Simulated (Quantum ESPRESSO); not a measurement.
# Near-edge structure at the Be K edge of BeS (F-43m), part 2 of 4

What does one-electron theory with a core hole give for the Be K edge of BeS (F-43m)?

Quantum ESPRESSO 7.5; X-ray absorption near-edge structure, plane-wave PAW PBEsol, one-electron final states by a Lanczos continued fraction.

So far. Step 2 (Ground state of the crystal): The mesh shows a gap of 3.03 eV, so the hole is first treated in a charged cell, without the excited electron. Step 3 (Spectrum without a core hole, Be atom 2): Main maxima below 24 eV (height): 3.7 eV (1.36), 6.0 eV (1.25), 12.1 eV (1.37), 13.3 eV (1.52), 14.5 eV (1.55) and 17.2 eV (1.27). A K edge sees empty p states on the absorber.

The database entry behind the starting cell differs from later determinations by our own check (0.1 to 0.3 % short, probably kX units), so it need not match the best structure at ambient conditions.

### Step 6. The atom with a core hole

Level of this step: all-electron atom with a core hole and its PAW potential, PBEsol, scalar-relativistic (Quantum ESPRESSO).

The final state has one core electron fewer, so a PAW data set is made for an atom with that hole.

Be.pbesol-n-kjpaw-1sch.ld1.in reads:

```
&input
   title='Be', zed=4., rel=1, iswitch=3, dft='PBESOL',
   config='1s1 2s2 2p1'
/
&inputp
   file_pseudopw='Be.pbesol-n-kjpaw-1sch.UPF', author='',
   lpaw=.true.,
   pseudotype=3,
   lloc=-1,
   rcloc=0.9,
   which_augfun='PSQ',
   rmatch_augfun_nc=.true.,
   nlcc=.true.,
   new_core_ps=.true.,
   rcore=1.2,
   tm=.true.,
   zval=3,
   lgipaw_reconstruction=.true., use_paw_as_gipaw=.true.
/
4
2S  1  0  2.00  0.00  1.40  1.80  0.0
2S  2  0  0.00  6.50  1.40  1.80  0.0
2P  2  1  1.00  0.00  1.70  1.80  0.0
2P  2  1  0.00  6.30  1.70  1.80  0.0
```

Run with:

```bash
ld1.x < Be.pbesol-n-kjpaw-1sch.ld1.in > Be.pbesol-n-kjpaw-1sch.ld1.out
```

Output:

```text
     [... banner and references ...]
PAW data will be used for GIPAW calculation
     --------------------------- All-electron run ----------------------------

     Be
     scalar relativistic calculation

     atomic number is  4.00
     dft =PBESOL   lsd =0 sic =0 latt =0  beta=0.20 tr2=1.0E-14
     Exchange-correlation= PBESOL
                           (   1   4  10   8   0   0   0)
     mesh =1041 r(mesh) = 100.85720 a.u. xmin = -7.00 dx = 0.01250
     1 Ry =  13.60569312 eV, c = 137.03599908

     n l     nl                  e(Ry)          e(Ha)          e(eV)
     1 0     1S 1( 1.00)       -10.0848        -5.0424      -137.2101
     2 0     2S 1( 2.00)        -0.6026        -0.3013        -8.1993
     2 1     2P 1( 1.00)        -0.3060        -0.1530        -4.1631

     final scf error:  2.6E-15 reached in  26 iterations

     Etot =     -20.357514 Ry,     -10.178757 Ha,    -276.978092 eV

     Ekin =      20.206442 Ry,      10.103221 Ha,     274.922652 eV
     Encl =     -46.776337 Ry,     -23.388169 Ha,    -636.424490 eV
     Eh   =       9.801961 Ry,       4.900981 Ha,     133.362477 eV
     Exc  =      -3.589581 Ry,      -1.794790 Ha,     -48.838731 eV

     normalization and overlap integrals

     s(1S/1S) =  1.000000  <r> =   0.3899  <r2> =    0.2052  r(max) =   0.2531
     s(1S/2S) = -0.000058
     s(2S/2S) =  1.000000  <r> =   2.1407  <r2> =    5.5028  r(max) =   1.6925
     s(2P/2P) =  1.000000  <r> =   2.2241  <r2> =    6.3385  r(max) =   1.5702

     ------------------------ End of All-electron run ------------------------

     --------------------- Generating PAW atomic setup --------------------

      Generating local potential from pseudized AE potential:
      Matching radius rcloc =   0.9000

[...]
(   1   4  10   8   0   0   0)
     mesh =1041 r(mesh) = 100.85720 a.u. xmin = -7.00 dx = 0.01250
     1 Ry =  13.60569312 eV, c = 137.03599908

     n l     nl                  e(Ry)          e(Ha)          e(eV)
[...]
final scf error:  2.6E-15 reached in  26 iterations

     Etot =     -20.357514 Ry,     -10.178757 Ha,    -276.978092 eV

     Ekin =      20.206442 Ry,      10.103221 Ha,     274.922652 eV
     Encl =     -46.776337 Ry,     -23.388169 Ha,    -636.424490 eV
     Eh   =       9.801961 Ry,       4.900981 Ha,     133.362477 eV
     Exc  =      -3.589581 Ry,      -1.794790 Ha,     -48.838731 eV

     normalization and overlap integrals

     s(1S/1S) =  1.000000  <r> =   0.3899  <r2> =    0.2052  r(max) =   0.2531
     s(1S/2S) = -0.000058
     s(2S/2S) =  1.000000  <r> =   2.1407  <r2> =    5.5028  r(max) =   1.6925
     s(2P/2P) =  1.000000  <r> =   2.2241  <r2> =    6.3385  r(max) =   1.5702

     ------------------------ End of All-electron run ------------------------

     ---------------------- Testing the pseudopotential ----------------------

     Be
     scalar relativistic calculation

     atomic number is  4.00   valence charge is  3.00
     dft = SLA  PW   PSX  PSC   lsd =0 sic =0 latt =0  beta=0.20 tr2=1.0E-14
     mesh =1041 r(mesh) = 100.85720 xmin = -7.00 dx = 0.01250

     n l     nl             e AE (Ry)        e PS (Ry)    De AE-PS (Ry)
     1 0     2S   1( 2.00)       -0.60264       -0.60264        0.00000
     2 1     2P   1( 1.00)       -0.30599       -0.30599        0.00000

     eps = 1.8E-15  iter =  3

     Etot =     -20.357514 Ry,     -10.178757 Ha,    -276.978092 eV
     Etotps =    -6.787746 Ry,      -3.393873 Ha,     -92.351985 eV

     Ekin =       5.047966 Ry,       2.523983 Ha,      68.681071 eV
     Encl =     -12.035644 Ry,      -6.017822 Ha,    -163.753273 eV
     Ehrt =       3.789512 Ry,       1.894756 Ha,      51.558941 eV
     Ecxc =      -3.589580 Ry,      -1.794790 Ha,     -48.838725 eV
     (Ecc =      -0.109521 Ry,      -0.054760 Ha,      -1.490108 eV)

     ---------------------- End of pseudopotential test ----------------------
```

Run time: 0.93 s. Hardware: 1 MPI rank of Intel Xeon 6975P-C (Granite Rapids), shared host; peak memory 0.12 GiB.

Removing the core electron and adding it to the valence shell costs the free atom 118.5 eV.

### Step 7. Supercell with FCH, Be atom 2

The holes are 5.9 Å apart. The excited electron is left out and a uniform background balances the charge.

scf.in reads:

```
&control
   calculation='scf', prefix='x', pseudo_dir='../pp', outdir='tmp', tprnfor=.true.
/
&system
   ibrav=0, nat=12, ntyp=3, nbnd=28
   ecutwfc=40, ecutrho=220
   occupations='fixed'
   tot_charge=1
/
&electrons
   conv_thr=1.2e-07, electron_maxstep=120
   mixing_beta=0.5
/
ATOMIC_SPECIES
S 1.0 S.pbesol-nl-kjpaw.UPF
Be0 1.0 Be.pbesol-n-kjpaw-1sch.UPF
Be 1.0 Be.pbesol-n-kjpaw.UPF
CELL_PARAMETERS angstrom
  2.42500000 4.85000000 2.42500000
  2.42500000 -4.85000000 2.42500000
  2.42500000 -2.42500000 -4.85000000
ATOMIC_POSITIONS crystal
S    0.12500000 0.37500000 0.00000000
S    0.79166667 0.37500000 0.33333333
S    0.62500000 0.87500000 0.00000000
S    0.45833333 0.37500000 0.66666667
S    0.29166667 0.87500000 0.33333333
S    0.95833333 0.87500000 0.66666667
Be0  0.00000000 0.00000000 0.00000000
Be   0.66666667 0.00000000 0.33333333
Be   0.50000000 0.50000000 0.00000000
Be   0.33333333 0.00000000 0.66666667
Be   0.16666667 0.50000000 0.33333333
Be   0.83333333 0.50000000 0.66666667
K_POINTS automatic
4 3 4 0 0 0
```

Run with:

```bash
OMP_NUM_THREADS=1 mpirun --oversubscribe --bind-to none -np 4 pw.x -nk 4 -in scf.in > scf.out
```

Output:

```text
     [... banner and references ...]
[banner, memory and clock lines left out]
using ibrav=0 with symmetry is DISCOURAGED, use correct ibrav instead

     G-vector sticks info

     bravais-lattice index     =            0
     lattice parameter (alat)  =      11.2250  a.u.
     unit-cell volume          =    1154.8168 (a.u.)^3
     number of atoms/cell      =           12
     number of atomic types    =            3
     number of electrons       =        48.00
     number of Kohn-Sham states=           28
     kinetic-energy cutoff     =      40.0000  Ry
     charge density cutoff     =     220.0000  Ry
     scf convergence threshold =      1.2E-07
     mixing beta               =       0.5000
     number of iterations used =            8  plain     mixing
     Exchange-correlation= SLA  PW   PSX  PSC
                           (   1   4  10   8   0   0   0)

     celldm(1)=  11.224997  celldm(2)=   0.000000  celldm(3)=   0.000000
     celldm(4)=   0.000000  celldm(5)=   0.000000  celldm(6)=   0.000000

     crystal axes: (cart. coord. in units of alat)
               a(1) = (   0.408248   0.816497   0.408248 )
               a(2) = (   0.408248  -0.816497   0.408248 )
               a(3) = (   0.408248  -0.408248  -0.816497 )

     reciprocal axes: (cart. coord. in units 2 pi/alat)
               b(1) = (  1.020621  0.612372  0.204124 )
               b(2) = (  0.612372 -0.612372  0.612372 )
               b(3) = (  0.816497 -0.000000 -0.816497 )

     ../pp/S.pbesol-nl-kjpaw.UPF
     Pseudo is Projector augmented-wave + core cor, Zval =  6.0
     Shape of augmentation charge: PSQ
     Using radial grid of 1151 points,  4 beta functions with:
                l(1) =   0
[...]
iteration # 12     ecut=    40.00 Ry     beta= 0.50
     Davidson diagonalization with overlap
     ethr =  9.82E-10,  avg # of iterations =  5.3

     total energy              =    -431.82649152 Ry
     estimated scf accuracy    <       0.00000014 Ry

     iteration # 13     ecut=    40.00 Ry     beta= 0.50
     Davidson diagonalization with overlap
     ethr =  2.90E-10,  avg # of iterations =  2.0

     End of self-consistent calculation

          k = 0.0000 0.0000 0.0000 (  4985 PWs)   bands (ev):

    -8.5645  -6.8487  -6.6845  -6.6835  -6.2180  -5.8493  -1.0304  -0.1965
     0.3022   0.3959   0.6123   1.1376   1.1935   1.8739   1.9491   2.5075
     2.9423   3.0962   3.6333   4.0488   4.0523   5.3007   5.3967   5.4025
     9.0349   9.7039   9.7622   9.9840

     [... bands of 16 further k-points ...]

     highest occupied, lowest unoccupied level (ev):     5.4025    8.0778

!    total energy              =    -431.82649151 Ry
     total all-electron energy =     -4951.904959 Ry
     estimated scf accuracy    <       0.00000004 Ry

     The total energy is the sum of the following terms:
     one-electron contribution =      19.92117270 Ry
     hartree contribution      =      15.36168038 Ry
     xc contribution           =     -39.93546013 Ry
     ewald contribution        =    -135.98411688 Ry
     one-center paw contrib.   =    -291.18976759 Ry

     convergence has been achieved in  13 iterations

     Forces acting on atoms (cartesian axes, Ry/au):

     atom    1 type  1   force =    -0.03472094    0.03381586   -0.03472094
     atom    2 type  1   force =     0.00257315   -0.00215541    0.00135374
     atom    3 type  1   force =     0.03422144    0.03637421    0.03422144
[...]
atom   11 type  3   force =    -0.00726693    0.00247010   -0.01755543
     atom   12 type  3   force =    -0.01755543    0.00247010   -0.00726693

     Total force =     0.134099     Total SCF correction =     0.000114

     XML data file, charge density, pseudopotentials, collected wavefunctions
```

Run time: 18 s. Hardware: 4 MPI ranks; peak memory 0.12 GiB.

Energy with the hole: -67374.099 eV, cores included.

### Step 8. Spectrum with FCH, Be atom 2

The Lanczos recursion gives the spectrum without computing empty bands; each polarisation needs a run of its own on the full k mesh. xe0 is set between filled and empty states, and states below it are cut. The file of filecore holds the core orbital, taken from the hole-free data set.

xspectra.in reads:

```
&input_xspectra
   calculation='xanes_dipole', edge='K'
   prefix='x', outdir='tmp', xiabs=2, xe0=6.7402
   xonly_plot=.false., x_save_file='xanes.sav'
   xniter=3000, xcheck_conv=20, xerror=0.005
   xcoordcrys=.false., xepsilon(1)=1, xepsilon(2)=0, xepsilon(3)=0
/
&plot
   xnepoint=413, xemin=-10, xemax=45, terminator=.true., cut_occ_states=.true.
   xgamma=0.4
/
&pseudos
   filecore='../Be.wfc'
/
&cut_occ
   cut_desmooth=0.1, cut_stepl=0.05, cut_stepu=0.05, cut_ierror=1e-5
/
5 4 5 0 0 0
```

xspectra_1.in, as its differences from xspectra.in of step 8:

```diff
@@ -5,3 +5,3 @@
    xniter=3000, xcheck_conv=20, xerror=0.005
-   xcoordcrys=.false., xepsilon(1)=1, xepsilon(2)=0, xepsilon(3)=0
+   xcoordcrys=.false., xepsilon(1)=0, xepsilon(2)=1, xepsilon(3)=0
 /
```

Run with:

```bash
OMP_NUM_THREADS=1 mpirun --oversubscribe --bind-to none -np 4 xspectra.x -nk 4 -in xspectra.in > xspectra.out
```

Output:

```text
     [... banner and references ...]
Reading input_file

     calculation: xanes_dipole

     xepsilon  [cartesian coordinates]:   1.000000   0.000000   0.000000

     xonly_plot: FALSE
        => complete calculation: Lanczos + spectrum plot

     filecore (core-wavefunction file): ../Be.wfc

     main plot parameters:
        cut_occ_states: TRUE
        gamma_mode:  constant
        -> using xgamma [eV]:  0.40
        xemin [eV]: -10.00
        xemax [eV]:  45.00
        xnepoint:  413
        xe0 [eV]:   6.740200 (energy zero read in input file)

     WARNING: variable ef_r is obsolete

                      Reading SCF save directory: x.save

     tmp/x.save/

     Exchange-correlation= PBESOL
                           (   1   4  10   8   0   0   0)

     G-vector sticks info

                           Getting the Fermi energy

     From SCF save directory:
        ehomo [eV]:    5.4025 (highest occupied level)
        elumo [eV]:    8.0778 (lowest occupied level)
        ef    [eV]:    5.4025

     -> ef (in eV) will be written in x_save_file

                           Energy zero of the spectrum

     -> ef will NOT be used as energy zero of the spectrum
       (because xe0 read in input file)

     G-vector sticks info

     bravais-lattice index     =            0
     lattice parameter (alat)  =      11.2250  a.u.
     unit-cell volume          =    1154.8168 (a.u.)^3
     number of atoms/cell      =           12
     number of atomic types    =            3
     number of electrons       =        48.00
     number of Kohn-Sham states=           28
     kinetic-energy cutoff     =      40.0000  Ry
     charge density cutoff     =     220.0000  Ry
     Exchange-correlation= PBESOL
                           (   1   4  10   8   0   0   0)

     celldm(1)=  11.224997  celldm(2)=   0.000000  celldm(3)=   0.000000
     celldm(4)=   0.000000  celldm(5)=   0.000000  celldm(6)=   0.000000

     crystal axes: (cart. coord. in units of alat)
               a(1) = (   0.408248   0.816497   0.408248 )
               a(2) = (   0.408248  -0.816497   0.408248 )
               a(3) = (   0.408248  -0.408248  -0.816497 )

     reciprocal axes: (cart. coord. in units 2 pi/alat)
               b(1) = (  1.020621  0.612372  0.204124 )
               b(2) = (  0.612372 -0.612372  0.612372 )
               b(3) = (  0.816497 -0.000000 -0.816497 )

     ../pp/S.pbesol-nl-kjpaw.UPF
     Pseudo is Projector augmented-wave + core cor, Zval =  6.0
     Shape of augmentation charge: PSQ
     Using radial grid of 1151 points,  4 beta functions with:
                l(1) =   0
                l(2) =   0
                l(3) =   1
                l(4) =   1
     Q(r) pseudized with 0 coefficients

     PseudoPot. #2 for Be:     Pseudo is Projector augmented-wave + core cor, Zval =  3.0

     PseudoPot. #3 for Be:     Pseudo is Projector augmented-wave + core cor, Zval =  2.0

     atomic species   valence    mass     pseudopotential
     S                 6.00     1.00000     S ( 1.00)
     Be0               3.00     1.00000     Be( 1.00)
     Be                2.00     1.00000     Be( 1.00)

      2 Sym. Ops. (no inversion) found

   Cartesian axes

     site n.     atom                  positions (alat units)
         1        S      tau(   1) = (   0.2041241  -0.2041241   0.2041241  )
         2        S      tau(   2) = (   0.6123724   0.2041241   0.2041241  )
         3        S      tau(   3) = (   0.6123724  -0.2041241   0.6123724  )
         4        S      tau(   4) = (   0.6123724  -0.2041241  -0.2041241  )
         5        S      tau(   5) = (   0.6123724  -0.6123724   0.2041241  )
         6        S      tau(   6) = (   1.0206207  -0.2041241   0.2041241  )
         7        Be0    tau(   7) = (   0.0000000   0.0000000   0.0000000  )
         8        Be     tau(   8) = (   0.4082483   0.4082483   0.0000000  )
         9        Be     tau(   9) = (   0.4082483   0.0000000   0.4082483  )
        10        Be     tau(  10) = (   0.4082483  -0.0000000  -0.4082483  )
        11        Be     tau(  11) = (   0.4082483  -0.4082483   0.0000000  )
        12        Be     tau(  12) = (   0.8164966  -0.0000000  -0.0000000  )

     number of k points=   100

     Number of k-points >= 100: set verbosity='high' to print them.

     Dense  grid:    63799 G-vectors     FFT dimensions: (  54,  54,  54)

     Smooth grid:    39567 G-vectors     FFT dimensions: (  45,  45,  45)

     The potential is recalculated from file :
     tmp/x.save/charge-density

     Starting wfcs are   48 atomic wfcs
     Checking if some PAW data can be deallocated...

               Reading core wavefunction file for the absorbing atom

     ../Be.wfc successfully read

                              Attributing the PAW radii
                     for the absorbing atom [units: Bohr radius]

        PAW proj 1: r_paw(l= 0)= 2.70  (1.5*r_cut)
        PAW proj 2: r_paw(l= 0)= 2.70  (1.5*r_cut)
        PAW proj 3: r_paw(l= 1)= 2.70  (1.5*r_cut)
        PAW proj 4: r_paw(l= 1)= 2.70  (1.5*r_cut)

        NB: The calculation will not necessary use all these r_paw values.
            - For a edge in the electric-dipole approximation,
              only the r_paw(l=1) values are used.
            - For a K edge in the electric-quadrupole approximation,
              only the r_paw(l=2) values are used.

            - For a L2 or L3 edge in the electric-quadrupole approximation,

              all projectors (s, p and d) are used.

                          Starting XANES calculation
                     in the electric dipole approximation

     Method of calculation based on the Lanczos recursion algorithm
        - STEP 1: Construction of a kpoint-dependent Lanczos basis,
          in which the Hamiltonian is tridiagonal (each 'iter'
          corresponds to the calculation of one more Lanczos vector)
        - STEP 2: Calculation of the cross-section as a continued fraction
          averaged over the k-points.

     ... Begin STEP 1 ...

        Radial transition matrix element(s) used in the calculation of the
        initial vector of the Lanczos basis (|tilde{phi}_abs> normalized)
        | For PAW proj. (l=1) #1: radial matrix element =   0.367506457
        | For PAW proj. (l=1) #2: radial matrix element =   0.296391167

NB: the    25 k-point are not all listed below because npool=  4
        |-------------------------------------------------------------
        ! k-point #     1:  ( 0.0000,  0.0000,  0.0000),  0.0200,   1
        |-------------------------------------------------------------
 okvan= T
        |   Norm of the initial Lanczos vector: 0.44285859E+00
        |   Estimated error at iter     20:   1.01076182
        |   Estimated error at iter     40:   0.34325070
        |   Estimated error at iter     60:   0.37836163
        |   Estimated error at iter     80:   0.11161002
        |   Estimated error at iter    100:   0.09296394
[...]
!   => CONVERGED at iter    360 with error=  0.00497242
        |-------------------------------------------------------------
        ! k-point #     2:  ( 0.1633, -0.0000, -0.1633),  0.0200,   1
        |-------------------------------------------------------------
 okvan= T
        |   Norm of the initial Lanczos vector: 0.44282812E+00
[...]
!   => CONVERGED at iter    420 with error=  0.00491616
        |-------------------------------------------------------------
     [... 22 further k-points ...]
        ! k-point #    25:  ( 0.8573,  0.1225, -0.6124),  0.0200,   1
        |-------------------------------------------------------------
 okvan= T
        |   Norm of the initial Lanczos vector: 0.44284273E+00
[...]
|   Estimated error at iter    380:   0.00735925
        |   Estimated error at iter    400:   0.00855220
        |   Estimated error at iter    420:   0.01035326
        !   => CONVERGED at iter    440 with error=  0.00354725

     Results of STEP 1 successfully written in x_save_file
     x_save_file name:
     ->  xanes.sav
     x_save_file version:  2

     ... End STEP 1 ...

     ... Begin STEP 2 ...

     The spectrum is calculated using the following parameters:
        xe0 [eV]:    6.7402
        the occupied states are elimintate from the spectrum
        xemin [eV]: -10.00
        xemax [eV]:  45.00
        xnepoint:  413
        constant broadening parameter [eV]:    0.400
        Core level energy [eV]:  -111.5
         (from electron binding energy of neutral atoms in X-ray data booklet)

     Cross-section successfully written in xanes.dat

     ... End STEP 2 ...

                                END JOB XSpectra
```

It took 56 s on 4 MPI ranks; peak memory 0.1 GiB; 3.7 min of CPU time.

The Be K spectrum, Be atom 2, full core hole (charged cell) (energy from the lowest empty level; intensity scaled to a mean of 1 over the first 20 eV; the points at xe0, where the cut of filled states can leave a spike, are interpolated):

| E (eV) | intensity |
| --- | --- |
| -2.0 | 0.08 |
| -1.5 | 0.12 |
| -1.0 | 0.16 |
| -0.5 | 0.25 |
| 0.0 | 0.47 |
| 0.5 | 1.02 |
| 1.0 | 1.99 |
| 1.5 | 2.72 |
| 2.0 | 2.51 |
| 2.5 | 1.99 |
| 3.0 | 1.74 |
| 3.5 | 1.36 |
| 4.0 | 1.09 |
| 4.5 | 0.88 |
| 5.0 | 0.84 |
| 5.5 | 0.85 |
| 6.0 | 0.86 |
| 6.5 | 0.92 |
| 7.0 | 0.91 |
| 7.5 | 0.89 |
| 8.0 | 0.80 |
| 8.5 | 0.79 |
| 9.0 | 0.76 |
| 9.5 | 0.77 |
| 10.0 | 0.87 |
| 10.5 | 0.94 |
| 11.0 | 1.07 |
| 11.5 | 1.17 |
| 12.0 | 1.01 |
| 12.5 | 0.86 |
| 13.0 | 0.92 |
| 13.5 | 0.96 |
| 14.0 | 0.81 |
| 14.5 | 0.75 |
| 15.0 | 0.66 |
| 15.5 | 0.61 |
| 16.0 | 0.64 |
| 16.5 | 0.71 |
| 17.0 | 0.73 |
| 17.5 | 0.70 |
| 18.0 | 0.67 |
| 18.5 | 0.65 |
| 19.0 | 0.57 |
| 19.5 | 0.51 |
| 20.0 | 0.53 |
| 20.5 | 0.54 |
| 21.0 | 0.47 |
| 21.5 | 0.43 |
| 22.0 | 0.43 |
| 22.5 | 0.52 |
| 23.0 | 0.55 |
| 23.5 | 0.51 |
| 24.0 | 0.55 |
| 24.5 | 0.61 |
| 25.0 | 0.66 |
| 25.5 | 0.73 |
| 26.0 | 0.75 |
| 26.5 | 0.70 |
| 27.0 | 0.67 |
| 27.5 | 0.63 |
| 28.0 | 0.62 |
| 28.5 | 0.57 |
| 29.0 | 0.50 |
| 29.5 | 0.51 |
| 30.0 | 0.61 |
| 30.5 | 0.73 |
| 31.0 | 0.76 |
| 31.5 | 0.79 |
| 32.0 | 0.69 |

Main maxima below 24 eV (height): 1.6 eV (2.78), 6.7 eV (0.93), 11.5 eV (1.17), 13.4 eV (0.99) and 16.8 eV (0.74). 

The hole costs E(hole) − E(ground) = 109.36 eV, and the lowest empty level of the hole cell lies at 8.08 eV, which puts the zero at 117.44 eV. One term is added: -4.47 eV, since the hole is spin-paired here and a spin-polarised one costs that much less in the free atom (computed apart). The photon energy is then 112.97 eV. The tabulated edge of the element is 111.5 eV. The functional and the charged cell's background leave an error in such absolute values: in the free atom PBEsol prices this hole 0.9 eV below PBE (computed apart), and PBE is itself good to a few eV.

[end of part 2 of 4]

[Banner, clock and machine lines of the logs are left out without a mark of their own.]

[Logs are printed without paths, hosts, clocks, repeated set-up lines and the standing remarks that a program may print on its own settings, such as how far it seeks lower states.]

[Hosts, paths, dates, database ids (printed as entryN), source tags and the programs' standing remarks are cut or masked in the printed files.]

[Lists of maxima count a maximum above −3 eV only where it reaches 4 % of the highest in the window and stands out from its surroundings by 2 % of it (1.5 % where it reaches 55 %); shoulders and weaker maxima are passed over, and of the rest the first, up to two pre-edge ones and the few strongest are named.]
